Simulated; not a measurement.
# Simulated XPS, UPS and emission spectra of MoSi2, part 3 of 3

What would valence photoemission of MoSi2 look like, and what sets its shape?

DFT, PBE, plane-wave PAW, default files, scalar-relativistic (the session's first sound run).

So far, pressure (GPa): step 2 (the base run, PBE) 2.24; step 3 (with spin–orbit coupling, PBE spin-orbit) 2.24; step 4 (with PBEsol) -2.74; step 5 (with r²SCAN, r2SCAN) -1.42.

The database entry behind the starting cell is an old determination (1927), so it need not match the best structure at ambient conditions.

## 6. Other settings: hamiltonian.hubbard

This step: DFT, PBE, plane-wave PAW, default files, scalar-relativistic; changed: hamiltonian.hubbard = {"sites": [{"species": "Mo", "l": "d", "u_eff": 8.0}], "double_counting": "amf"}.

Some settings are changed to see whether the read-outs move.

input.yaml

```yaml
crystal:
  lattice:
    - [-1.6, 1.6, 3.9305]
    - [1.6, -1.6, 3.9305]
    - [1.6, 1.6, -3.9305]
  atoms:
    - { symbol: Mo, position: [0.0, 0.0, 0.0] }
    - { symbol: Si, position: [0.667, 0.667, 0.0] }
    - { symbol: Si, position: [0.333, 0.333, 0.0] }
kpoints:
  mp_grid: { grid: [16, 16, 16] }
scf:
  occupations: { method: fermi_dirac, width: 0.05 }
  n_extra_bands: 10
hamiltonian:
  xc: pbe
  pseudopotentials: { kind: paw }
  hubbard: { sites: [{ species: Mo, l: d, u_eff: 8.0 }], double_counting: amf }
output:
  forces: true
  stress: true
  dos:
    projected: true
    de: 0.05
    e_range: [-36, 12]
    nscf_kmesh: { grid: [28, 28, 28] }
```

Run with:

```bash
$ dft run input.yaml --threads 2 --pin off --max-ram 4096MiB --backend cpu --events-out ev --progress --plain --runs-dir out
```

Wall time 29 s (2 threads of Arm Neoverse V2, shared host); peak memory 1.3 GiB.

Numbers from this step:

```yaml
free_energy: -6229.4661 eV
energy_at_zero_smearing: -6229.4659 eV
fermi_energy: 15.70 eV
pressure: 4.906 GPa
share_of_occupied_states_in_no_projected_shell: 0.0108 of the occupied states in the window
dos_at_the_fermi_level: 0.0168 states/eV/cell
```

The DOS has structure finer than the step of the table below, so its rows give means over 2 eV, whole bins alone (the curve runs from -36.0 to 9.62 eV). Peaks (eV: height): total -34.4: 31.8, -1.1: 4.22; Mo 4d -1.1: 3.14, 3.3: 1.34, 4.6: 1.10; Si 3p -5.9: 0.852, -2.0: 1.40, -1.7: 1.38, 4.8: 0.861; Si 3s -9.1: 0.740, -8.3: 0.521, 2.2: 0.504, 3.7: 0.425; Mo 5s -3.6: 0.116, 3.8: 0.134, 4.6: 0.333, 8.7: 0.184.

* holds the states left over by the projection beside any projected weight of its own. The DOS by E, zero at the Fermi level; means over each step; values in states/eV/cell:

```
E (eV)    total    Mo 4d   Si 3p    Si 3s    Mo 5s   Mo 5p*  Mo 4p
   -34     3.00  0.00242  0.0540  0.00983  0.00246        0   2.93
   -32        0        0       0        0        0        0      0
   -30        0        0       0        0        0        0      0
   -28        0        0       0        0        0        0      0
   -26        0        0       0        0        0        0      0
   -24        0        0       0        0        0        0      0
   -22        0        0       0        0        0        0      0
   -20        0        0       0        0        0        0      0
   -18        0        0       0        0        0        0      0
   -16        0        0       0        0        0        0      0
   -14  0.00460   1.8e-5  1.6e-4  0.00220  0.00221   6.0e-6      0
   -12    0.322  0.00916  0.0721    0.165   0.0705  0.00473      0
   -10    0.673    0.106   0.194    0.328   0.0338   0.0127      0
    -8    0.770    0.179   0.249    0.307   0.0232   0.0124      0
    -6    0.814    0.213   0.483   0.0799   0.0281   0.0107      0
    -4     1.18    0.436   0.541    0.125   0.0496   0.0232      0
    -2     2.98     1.69    1.02    0.151   0.0235   0.0976      0
     0    0.299    0.232  0.0552  0.00206   4.2e-4  0.00939      0
     2     1.43    0.633   0.406    0.271   0.0368   0.0881      0
     4     2.19    0.896   0.631    0.248    0.145    0.272      0
     6     1.71    0.308   0.752    0.142    0.101    0.402      0
     8     1.46    0.133   0.632   0.0698   0.0953    0.533      0
```

The two runs compared:

```
                               quantity  this run  base run  difference
DOS at the Fermi level (states/eV/cell)    0.0168    0.2584      -0.242
```

## 7. Other settings

This step: DFT, PBE, plane-wave PAW, default files, scalar-relativistic; changed: kpoints.mp_grid.grid = [5, 5, 5].

Other settings are tried.

Changes to input.yaml since step 6:

```diff
@@ -10,3 +10,3 @@
 kpoints:
-  mp_grid: { grid: [16, 16, 16] }
+  mp_grid: { grid: [5, 5, 5] }
 scf:
@@ -17,3 +17,2 @@
   pseudopotentials: { kind: paw }
-  hubbard: { sites: [{ species: Mo, l: d, u_eff: 8.0 }], double_counting: amf }
 output:
```

Elapsed: 17 s, on 2 threads; peak memory 0.82 GiB.

Residual by cycle:

cycle, log10 residual and a bar from the least value:
```
        1       -2.0 ##############################
        2       -3.1 ##########################
        3       -4.1 ######################
        4       -5.9 ###############
        5       -8.3 ######
        6      -10.0
```

The run finished with changed settings (kpoints.mp_grid.grid = [5, 5, 5]); it serves as a test.

The two runs compared:

```
                               quantity   this run  sound run  difference
                       free energy (eV)    -6229.1    -6229.1     0.00964
           energy at zero smearing (eV)    -6229.1    -6229.1      0.0101
                  smearing term TS (eV)  0.0031772  0.0023147      8.6e-4
                      Fermi energy (eV)     16.183     15.976       0.208
                 gap by band count (eV)   -0.45678    -1.0392       0.582
                         pressure (GPa)     2.2309     2.2361    -0.00515
DOS at the Fermi level (states/eV/cell)      0.258     0.2584     -4.0e-4
```

The two runs differ clearly in the gap by band count: -0.457 eV against -1.04 eV.

## 8. Summary of results

| Property | Result |
| --- | --- |
| least gap on the mesh and the path | under 0.05 eV or none |
| strongest listed peak within 13 eV of the zero, at 1486.7 eV | 2.2 eV binding, mostly Mo 4d |
| strongest listed peak within 13 eV of the zero, at 21.2 eV | 2.2 eV binding, mostly Mo 4d |
| Mo 4d centre of the filled part | -3.30 eV (5.7 states an atom) |
| PBE (30 s on 2 threads) | no clear gap, highest Al Kα peak within 13 eV at 2.2 eV (Mo 4d) |
| spin–orbit (5.4 min on 2 threads) | no clear gap, highest Al Kα peak within 13 eV at 2.4 eV (Mo 4d) |
| PBEsol (25 s on 2 threads) | no clear gap, highest Al Kα peak within 13 eV at 2.2 eV (Mo 4d) |
| r²SCAN (54 s on 2 threads) | no clear gap, highest Al Kα peak within 13 eV at 2.5 eV (Mo 4d) |
| other settings (29 s on 2 threads) | no clear gap, highest Al Kα peak within 13 eV at 1.1 eV (Mo 4d) |

What this shows: MoSi2 is without a gap at the base level, and its valence spectrum changes with photon energy as the shells' cross sections do. At 21.2 eV the valence spectrum has its highest listed peaks within 10.8 eV at 0.7 eV (Mo 4d) and 2.2 eV (Mo 4d). At 1486.7 eV the valence spectrum has its highest listed peaks within 13 eV at 0.7 eV (Mo 4d), 2.2 eV (Mo 4d) and 3.6 eV (Mo 4d), and the deeper Mo 4p line at 34.9 eV is higher still (without the spin–orbit splitting that a measurement shows). The shell named is the one with most of the intensity, cross sections included, not always the one with most states there. At 21.2 eV the area is led by Mo 4d (95 %), at 5950 eV by Mo 4p (85 %), a shell that the model's window at 21.2 eV leaves out. Kohn–Sham levels aren't quasiparticle energies, so peak positions are approximate. Each run has its own recipe for the spectra (widths, photon energies, in some runs the light), so peak heights and places can differ between runs for that reason too.

[Logs are printed without paths, hosts, clocks, repeated set-up lines and the standing remarks that a program may print on its own settings, such as how far it seeks lower states.]

[Hosts, paths, dates, database ids (printed as entryN), source tags and the programs' standing remarks are cut or masked in the printed files.]

[Maps of the electrostatic potential energy from the program leave out the sawtooth potential of an applied field or a dipole correction, so their vacuum need not be flat; work functions include it.]

[Peak lists hold at most the 14 tallest peaks of each spectrum; further lines can be left out.]
